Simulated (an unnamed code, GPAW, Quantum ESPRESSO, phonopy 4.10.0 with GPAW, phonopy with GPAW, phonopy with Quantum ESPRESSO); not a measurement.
# TaC (Fm-3m): converging finite-displacement phonons, part 2 of 2

Aim: how the phonons of TaC (Fm-3m) from displaced cells move with one setting.

Quantum ESPRESSO 7.5; DFT LDA, plane waves, GBRV ultrasoft pseudopotentials (first level; the others are named where they enter).

So far, highest optical zone-centre mode (no LO-TO term) (cm⁻¹): step 5 (force constants by phonopy, Quantum ESPRESSO LDA (own cell)) 573; step 7 (force constants by phonopy, cutoff 800 eV, LDA, phonopy 4.10.0 with GPAW) 565.

The database entry behind the starting cell differs from later determinations by our own check (0.1 to 0.3 % short, probably kX units), so it need not match the best structure at ambient conditions.

**10. From forces to phonons, cutoff 200 eV**

Level of this step: DFT LDA, scalar-relativistic, plane waves, GPAW PAW setups (phonopy 4.10.0 with GPAW).

Input file phonons.py:

```python
import numpy as np
import phonopy

ph = phonopy.load('phonopy_disp.yaml', produce_fc=False, is_nac=False)
f = np.load('forces.npy')
ph.forces = f - f.mean(axis=1, keepdims=True)
ph.produce_force_constants()
ph.symmetrize_force_constants()
ph.run_qpoints([[0, 0, 0]])
print('THz', np.round(ph.qpoints.frequencies[0], 3))
ph.set_irreps([0, 0, 0], degeneracy_tolerance=0.05)
ph.show_irreps()
```

On the command line:

```sh
$ python phonons.py
```

What it wrote:

```text
THz [-0.     0.     0.    18.145 18.145 18.145]

-------------------------------
  Irreducible representations
-------------------------------
q-point: [0. 0. 0.]
Point group: m-3m
Point group at q-point: m-3m

Original rotation matrices:

     1         2         3         4         5         6
 --------  --------  --------  --------  --------  --------
  1  0  0  -1  0  0   1  1  1  -1 -1 -1   0  1  0   0 -1  0
  0  1  0   0 -1  0   0  0 -1   0  0  1   1  0  0  -1  0  0
  0  0  1   0  0 -1  -1  0  0   1  0  0  -1 -1 -1   1  1  1

     7         8         9        10        11        12
 --------  --------  --------  --------  --------  --------
[...]
13        14        15        16        17        18
 --------  --------  --------  --------  --------  --------
[...]
37        38        39        40        41        42
[...]
43        44        45        46        47        48
[...]
Transformation matrix:

 0.000  0.500  0.500
 0.500  0.000  0.500
 0.500  0.500  0.000

[...]
C4        S4       C4^2       sgh       C2        sgd
[...]
C4^2       sgh       C2        sgd       C3        S6
[...]
C2        sgd       C3        S6        C4        S4
[...]
C3        S6        C2        sgd       C3        S6
[...]
C4        S4        C3        S6        C4        S4
[...]
C3        S6        C2        sgd       C3        S6
 --------  --------  --------  --------  --------  --------
[...]
C2        sgd       C3        S6        C4        S4
 --------  --------  --------  --------  --------  --------
[...]
0  0 -1   0  0  1   0  0 -1   0  0  1   0  0 -1   0  0  1
  0 -1  0   0  1  0  -1  0  0   1  0  0   0  1  0   0 -1  0

Character table:

  1 (   0.000): T1u
    ( 3,   0.0) ( 3, 180.0) ( 1,   0.0) ( 1, 180.0) ( 1, 180.0) ( 1,   0.0)
    ( 1,   0.0) ( 1, 180.0) ( 1, 180.0) ( 1,   0.0) ( 1, 180.0) ( 1,   0.0)
    ( 1, 180.0) ( 1,   0.0) ( 1, 180.0) ( 1,   0.0) ( 0,   0.0) ( 0,   0.0)
[...]
4 (  18.145): T1u
[...]
( 0,   0.0) ( 0,   0.0) ( 1, 180.0) ( 1,   0.0) ( 0,   0.0) ( 0,   0.0)
    ( 1, 180.0) ( 1,   0.0) ( 0,   0.0) ( 0,   0.0) ( 1,   0.0) ( 1, 180.0)
```

The highest optical mode goes from 573 cm⁻¹ in the first run to 605 cm⁻¹ in the same cell.

**11. Side by side: Quantum ESPRESSO LDA GBRV ultrasoft 45 (own cell) and GPAW LDA 200**

Numbers from this step:

| Property | Result |
| --- | --- |
| root-mean-square difference | 31.86 cm⁻¹ |
| largest difference | 31.86 cm⁻¹ |

Optical modes, paired by symmetry label. Frequencies side by side, by row:

```
q (reciprocal lattice)  mode  Quantum ESPRESSO LDA GBRV ultrasoft 45 (own cell) (cm⁻¹)  GPAW LDA 200 (cm⁻¹)
                 0 0 0     4                                                     573.4                605.2
                 0 0 0     5                                                     573.4                605.2
                 0 0 0     6                                                     573.4                605.2
```

The largest difference on the solved modes is 31.9 cm⁻¹, 5.6 % of the first level's highest frequency, on a mode that goes from 573 to 605 cm⁻¹.

**12. Forces on displaced atoms, cutoff 300 eV**

Input file forces.py:

```python
import os
import numpy as np
from ase.io import read, write
from gpaw import GPAW, PW, FermiDirac
from glob import glob
from ase.parallel import parprint, world

def calculator(label):
    return GPAW(mode=PW(300), xc='LDA', kpts={'size': (16, 16, 16), 'gamma': True}, occupations=FermiDirac(0.1),
                convergence={'forces': 1e-4, 'density': 1e-7}, maxiter=200, txt=label + '.txt')

forces = []
for name in sorted(glob('POSCAR-*')):
    atoms = read(name, format='vasp')
    atoms.calc = calculator(name.replace('POSCAR', 'disp'))
    forces.append(atoms.get_forces())
    parprint(name, 'energy', round(atoms.get_potential_energy(), 6), 'eV  largest force', round(float(abs(forces[-1]).max()), 5), 'eV/A', flush=True)
if world.rank == 0:
    np.save('forces.npy', np.array(forces))
```

Input file POSCAR:

```
Ta C 
 1.0000000000000000
     0.0000000000000000    2.2074108999999988    2.2074108999999988
     2.2074108999999993    0.0000000000000000    2.2074108999999993
     2.2074108999999993    2.2074108999999988    0.0000000000000000
 Ta  C  
   1   1
Direct
  0.0000000000000000  0.0000000000000000 -0.0000000000000000
  0.5000000000000000  0.5000000000000000  0.5000000000000000
```

Input file displace.py:

```python
import phonopy
from phonopy.interface.calculator import read_crystal_structure, write_supercells_with_displacements

cell, info = read_crystal_structure('POSCAR', interface_mode='vasp')
ph = phonopy.Phonopy(cell, supercell_matrix=[1, 1, 1], primitive_matrix='P')
ph.generate_displacements(distance=0.02)
write_supercells_with_displacements('vasp', ph.supercell, ph.supercells_with_displacements)
ph.save('phonopy_disp.yaml')
print(len(ph.supercells_with_displacements), 'displaced supercells of', len(ph.supercell), 'atoms')
```

On the command line:

```sh
$ python displace.py
$ mpirun -n 4 gpaw python forces.py
```

What it wrote:

```text
POSCAR-001 energy -21.746301 eV  largest force 0.18428 eV/A
POSCAR-002 energy -21.746301 eV  largest force 0.18428 eV/A
```

The largest force component is 0.18 eV/Å.

**13. From forces to phonons, cutoff 300 eV**

phonons.py is that of step 10.

On the command line:

```sh
$ python phonons.py
```

What it wrote:

```text
THz [-0.    -0.     0.    16.815 16.815 16.815]

-------------------------------
  Irreducible representations
-------------------------------
q-point: [0. 0. 0.]
Point group: m-3m
Point group at q-point: m-3m

Original rotation matrices:

     1         2         3         4         5         6
 --------  --------  --------  --------  --------  --------
  1  0  0  -1  0  0   1  1  1  -1 -1 -1   0  1  0   0 -1  0
  0  1  0   0 -1  0   0  0 -1   0  0  1   1  0  0  -1  0  0
  0  0  1   0  0 -1  -1  0  0   1  0  0  -1 -1 -1   1  1  1

     7         8         9        10        11        12
 --------  --------  --------  --------  --------  --------
[...]
13        14        15        16        17        18
 --------  --------  --------  --------  --------  --------
[...]
37        38        39        40        41        42
[...]
43        44        45        46        47        48
[...]
Transformation matrix:

 0.000  0.500  0.500
 0.500  0.000  0.500
 0.500  0.500  0.000

[...]
C4        S4       C4^2       sgh       C2        sgd
[...]
C4^2       sgh       C2        sgd       C3        S6
[...]
C2        sgd       C3        S6        C4        S4
[...]
C3        S6        C2        sgd       C3        S6
[...]
C4        S4        C3        S6        C4        S4
[...]
C3        S6        C2        sgd       C3        S6
 --------  --------  --------  --------  --------  --------
[...]
C2        sgd       C3        S6        C4        S4
 --------  --------  --------  --------  --------  --------
[...]
0  0 -1   0  0  1   0  0 -1   0  0  1   0  0 -1   0  0  1
  0 -1  0   0  1  0  -1  0  0   1  0  0   0  1  0   0 -1  0

Character table:

  1 (  -0.000): T1u
    ( 3,   0.0) ( 3, 180.0) ( 1,   0.0) ( 1, 180.0) ( 1, 180.0) ( 1,   0.0)
    ( 1,   0.0) ( 1, 180.0) ( 1, 180.0) ( 1,   0.0) ( 1, 180.0) ( 1,   0.0)
    ( 1, 180.0) ( 1,   0.0) ( 1, 180.0) ( 1,   0.0) ( 0,   0.0) ( 0,   0.0)
[...]
4 (  16.815): T1u
[...]
( 0,   0.0) ( 0,   0.0) ( 1, 180.0) ( 1,   0.0) ( 0,   0.0) ( 0,   0.0)
    ( 1, 180.0) ( 1,   0.0) ( 0,   0.0) ( 0,   0.0) ( 1,   0.0) ( 1, 180.0)
```

The highest optical mode goes from 573 cm⁻¹ in the first run to 561 cm⁻¹ in the same cell.

**14. Side by side: Quantum ESPRESSO LDA GBRV ultrasoft 45 (own cell) and GPAW LDA 300**

Worked out from the results:

```
root-mean-square difference : 12.49 cm⁻¹
largest difference          : 12.49 cm⁻¹
```

Optical modes, paired by symmetry label. Frequencies side by side, by row:

```
q (reciprocal lattice)  mode  Quantum ESPRESSO LDA GBRV ultrasoft 45 (own cell) (cm⁻¹)  GPAW LDA 300 (cm⁻¹)
                 0 0 0     4                                                     573.4                560.9
                 0 0 0     5                                                     573.4                560.9
                 0 0 0     6                                                     573.4                560.9
```

The largest difference on the solved modes is 12.5 cm⁻¹, 2.2 % of the first level's highest frequency, on a mode that goes from 573 to 561 cm⁻¹.

**15. Forces on displaced atoms, cutoff 400 eV**

forces.py: that of step 12 with these lines changed.

```diff
@@ -8,3 +8,3 @@
 def calculator(label):
-    return GPAW(mode=PW(300), xc='LDA', kpts={'size': (16, 16, 16), 'gamma': True}, occupations=FermiDirac(0.1),
+    return GPAW(mode=PW(400), xc='LDA', kpts={'size': (16, 16, 16), 'gamma': True}, occupations=FermiDirac(0.1),
                 convergence={'forces': 1e-4, 'density': 1e-7}, maxiter=200, txt=label + '.txt')
```

POSCAR is that of step 12.

displace.py is that of step 12.

On the command line:

```sh
$ python displace.py
$ mpirun -n 4 gpaw python forces.py
```

What it wrote:

```text
POSCAR-001 energy -22.372381 eV  largest force 0.18784 eV/A
POSCAR-002 energy -22.372381 eV  largest force 0.18784 eV/A
```

The largest force component is 0.19 eV/Å.

**16. Force constants by phonopy, cutoff 400 eV**

phonons.py is that of step 13.

On the command line:

```sh
$ python phonons.py
```

What it wrote:

```text
THz [ 0.     0.     0.    16.977 16.977 16.977]

-------------------------------
  Irreducible representations
-------------------------------
q-point: [0. 0. 0.]
Point group: m-3m
Point group at q-point: m-3m

Original rotation matrices:

     1         2         3         4         5         6
 --------  --------  --------  --------  --------  --------
  1  0  0  -1  0  0   1  1  1  -1 -1 -1   0  1  0   0 -1  0
  0  1  0   0 -1  0   0  0 -1   0  0  1   1  0  0  -1  0  0
  0  0  1   0  0 -1  -1  0  0   1  0  0  -1 -1 -1   1  1  1

     7         8         9        10        11        12
 --------  --------  --------  --------  --------  --------
[...]
13        14        15        16        17        18
 --------  --------  --------  --------  --------  --------
[...]
37        38        39        40        41        42
[...]
43        44        45        46        47        48
[...]
Transformation matrix:

 0.000  0.500  0.500
 0.500  0.000  0.500
 0.500  0.500  0.000

[...]
C4        S4       C4^2       sgh       C2        sgd
[...]
C4^2       sgh       C2        sgd       C3        S6
[...]
C2        sgd       C3        S6        C4        S4
[...]
C3        S6        C2        sgd       C3        S6
[...]
C4        S4        C3        S6        C4        S4
[...]
C3        S6        C2        sgd       C3        S6
 --------  --------  --------  --------  --------  --------
[...]
C2        sgd       C3        S6        C4        S4
 --------  --------  --------  --------  --------  --------
[...]
0  0 -1   0  0  1   0  0 -1   0  0  1   0  0 -1   0  0  1
  0 -1  0   0  1  0  -1  0  0   1  0  0   0  1  0   0 -1  0

Character table:

  1 (  -0.000): T1u
    ( 3,   0.0) ( 3, 180.0) ( 1,   0.0) ( 1, 180.0) ( 1, 180.0) ( 1,   0.0)
    ( 1,   0.0) ( 1, 180.0) ( 1, 180.0) ( 1,   0.0) ( 1, 180.0) ( 1,   0.0)
    ( 1, 180.0) ( 1,   0.0) ( 1, 180.0) ( 1,   0.0) ( 0,   0.0) ( 0,   0.0)
[...]
4 (  16.977): T1u
[...]
( 0,   0.0) ( 0,   0.0) ( 1, 180.0) ( 1,   0.0) ( 0,   0.0) ( 0,   0.0)
    ( 1, 180.0) ( 1,   0.0) ( 0,   0.0) ( 0,   0.0) ( 1,   0.0) ( 1, 180.0)
```

The highest optical mode goes from 573 cm⁻¹ in the first run to 566 cm⁻¹ in the same cell.

**17. The two compared: Quantum ESPRESSO LDA GBRV ultrasoft 45 (own cell) and GPAW LDA 400**

Worked out from the results:

```
root-mean-square difference : 7.11 cm⁻¹
largest difference          : 7.11 cm⁻¹
```

Optical modes, paired by symmetry label. Frequencies side by side, by row:

```
q (reciprocal lattice)  mode  Quantum ESPRESSO LDA GBRV ultrasoft 45 (own cell) (cm⁻¹)  GPAW LDA 400 (cm⁻¹)
                 0 0 0     4                                                     573.4                566.3
                 0 0 0     5                                                     573.4                566.3
                 0 0 0     6                                                     573.4                566.3
```

The largest difference on the solved modes is 7.1 cm⁻¹, 1.2 % of the first level's highest frequency, on a mode that goes from 573 to 566 cm⁻¹.

**18. Displaced cells, cutoff 550 eV**

forces.py: that of step 15 with these lines changed.

```diff
@@ -8,3 +8,3 @@
 def calculator(label):
-    return GPAW(mode=PW(400), xc='LDA', kpts={'size': (16, 16, 16), 'gamma': True}, occupations=FermiDirac(0.1),
+    return GPAW(mode=PW(550), xc='LDA', kpts={'size': (16, 16, 16), 'gamma': True}, occupations=FermiDirac(0.1),
                 convergence={'forces': 1e-4, 'density': 1e-7}, maxiter=200, txt=label + '.txt')
```

POSCAR is that of step 15.

displace.py is that of step 15.

On the command line:

```sh
$ python displace.py
$ mpirun -n 4 gpaw python forces.py
```

What it wrote:

```text
POSCAR-001 energy -22.470703 eV  largest force 0.18681 eV/A
POSCAR-002 energy -22.470703 eV  largest force 0.18681 eV/A
```

The largest force component is 0.19 eV/Å.

**19. Force constants by phonopy, cutoff 550 eV**

phonons.py is that of step 16.

On the command line:

```sh
$ python phonons.py
```

What it wrote:

```text
THz [ 0.    0.    0.   16.93 16.93 16.93]

-------------------------------
  Irreducible representations
-------------------------------
q-point: [0. 0. 0.]
Point group: m-3m
Point group at q-point: m-3m

Original rotation matrices:

     1         2         3         4         5         6
 --------  --------  --------  --------  --------  --------
  1  0  0  -1  0  0   1  1  1  -1 -1 -1   0  1  0   0 -1  0
  0  1  0   0 -1  0   0  0 -1   0  0  1   1  0  0  -1  0  0
  0  0  1   0  0 -1  -1  0  0   1  0  0  -1 -1 -1   1  1  1

     7         8         9        10        11        12
 --------  --------  --------  --------  --------  --------
[...]
13        14        15        16        17        18
 --------  --------  --------  --------  --------  --------
[...]
37        38        39        40        41        42
[...]
43        44        45        46        47        48
[...]
Transformation matrix:

 0.000  0.500  0.500
 0.500  0.000  0.500
 0.500  0.500  0.000

Rotation matrices after transformation matrix:

[...]
C4        S4       C4^2       sgh       C2        sgd
[...]
C4^2       sgh       C2        sgd       C3        S6
[...]
C2        sgd       C3        S6        C4        S4
[...]
C3        S6        C2        sgd       C3        S6
[...]
C4        S4        C3        S6        C4        S4
[...]
C3        S6        C2        sgd       C3        S6
 --------  --------  --------  --------  --------  --------
[...]
C2        sgd       C3        S6        C4        S4
 --------  --------  --------  --------  --------  --------
[...]
0  0 -1   0  0  1   0  0 -1   0  0  1   0  0 -1   0  0  1
  0 -1  0   0  1  0  -1  0  0   1  0  0   0  1  0   0 -1  0

Character table:

  1 (  -0.000): T1u
    ( 3,   0.0) ( 3, 180.0) ( 1,   0.0) ( 1, 180.0) ( 1, 180.0) ( 1,   0.0)
    ( 1,   0.0) ( 1, 180.0) ( 1, 180.0) ( 1,   0.0) ( 1, 180.0) ( 1,   0.0)
    ( 1, 180.0) ( 1,   0.0) ( 1, 180.0) ( 1,   0.0) ( 0,   0.0) ( 0,   0.0)
[...]
4 (  16.930): T1u
[...]
( 0,   0.0) ( 0,   0.0) ( 1, 180.0) ( 1,   0.0) ( 0,   0.0) ( 0,   0.0)
    ( 1, 180.0) ( 1,   0.0) ( 0,   0.0) ( 0,   0.0) ( 1,   0.0) ( 1, 180.0)
```

The highest optical mode goes from 573 cm⁻¹ in the first run to 565 cm⁻¹ in the same cell.

**20. Side by side: Quantum ESPRESSO LDA GBRV ultrasoft 45 (own cell) and GPAW LDA 550**

Worked out from the results:

```
root-mean-square difference : 8.65 cm⁻¹
largest difference          : 8.65 cm⁻¹
```

Optical modes, paired by symmetry label. Frequencies side by side, by row:

```
q (reciprocal lattice)  mode  Quantum ESPRESSO LDA GBRV ultrasoft 45 (own cell) (cm⁻¹)  GPAW LDA 550 (cm⁻¹)
                 0 0 0     4                                                     573.4                564.7
                 0 0 0     5                                                     573.4                564.7
                 0 0 0     6                                                     573.4                564.7
```

The largest difference on the solved modes is 8.7 cm⁻¹, 1.5 % of the first level's highest frequency, on a mode that goes from 573 to 565 cm⁻¹.

**21. The ladder**

Results are set side by side.

Optical modes at the zone centre, no LO-TO term. Levels:

```
                                            level  volume (Å³/atom)  highest (cm⁻¹)  median (cm⁻¹)  lowest optical (cm⁻¹)  imaginary modes
Quantum ESPRESSO LDA GBRV ultrasoft 45 (own cell)             10.76           573.4          573.4                  573.4                0
                                     GPAW LDA 800             10.76           564.6          564.6                  564.6                0
                                     GPAW LDA 200             10.76           605.2          605.2                  605.2                0
                                     GPAW LDA 300             10.76           560.9          560.9                  560.9                0
                                     GPAW LDA 400             10.76           566.3          566.3                  566.3                0
                                     GPAW LDA 550             10.76           564.7          564.7                  564.7                0
```

The highest mode spans 560.9 to 605.2 cm⁻¹ over the rows.

**22. Summary of results**

* space group after relaxation: Fm-3m
* highest and lowest optical mode, Quantum ESPRESSO LDA GBRV ultrasoft 45 (own cell): 573 and 573 cm⁻¹
* highest and lowest optical mode, GPAW LDA 800: 565 and 565 cm⁻¹
* highest and lowest optical mode, GPAW LDA 200: 605 and 605 cm⁻¹
* highest and lowest optical mode, GPAW LDA 300: 561 and 561 cm⁻¹
* highest and lowest optical mode, GPAW LDA 400: 566 and 566 cm⁻¹
* highest and lowest optical mode, GPAW LDA 550: 565 and 565 cm⁻¹
* highest optical zone-centre mode (no LO-TO term) (first level): 573.4 cm⁻¹

Beside GPAW LDA 800, GPAW LDA 300, GPAW LDA 400 and GPAW LDA 550 hold all modes within the tolerance of 6 cm⁻¹, while GPAW LDA 200 moves one by 40.6 cm⁻¹. Against the plane-wave reference GPAW LDA 800 misses by 1.5 % of its highest frequency (root mean square), an offset that the series doesn't resolve (program, basis, potentials). With Quantum ESPRESSO LDA the optical modes of TaC at the zone centre lie at 573 cm⁻¹, so it is stable at Γ. No row of the table has an imaginary mode at the zone centre; other wavevectors were not solved. All members share one cell. These are harmonic frequencies at zero temperature: anharmonic shifts and linewidths and thermal expansion are left out. Spin-orbit coupling is left out, which can matter for the heavy elements here. In a metal the frequencies hang on the k mesh and the smearing, most of all near Kohn anomalies. The runs are without spin polarisation, although the cell has an odd electron count or an open d or f shell, so a magnetic state was not tested. The unnamed code's run uses PAW files made for PBE under another functional. The electrons are smeared by 0.1 eV in the forces, which acts like an electron temperature; in a metal or semimetal, modes can move by several per cent with it and with the k mesh.

[Host names and launcher messages were left out of these logs when they were recorded.]

[Logs are printed without paths, hosts, clocks, repeated set-up lines and the standing remarks that a program may print on its own settings, such as how far it seeks lower states.]

[Hosts, paths, dates, database ids (printed as entryN), source tags and the programs' standing remarks are cut or masked in the printed files.]
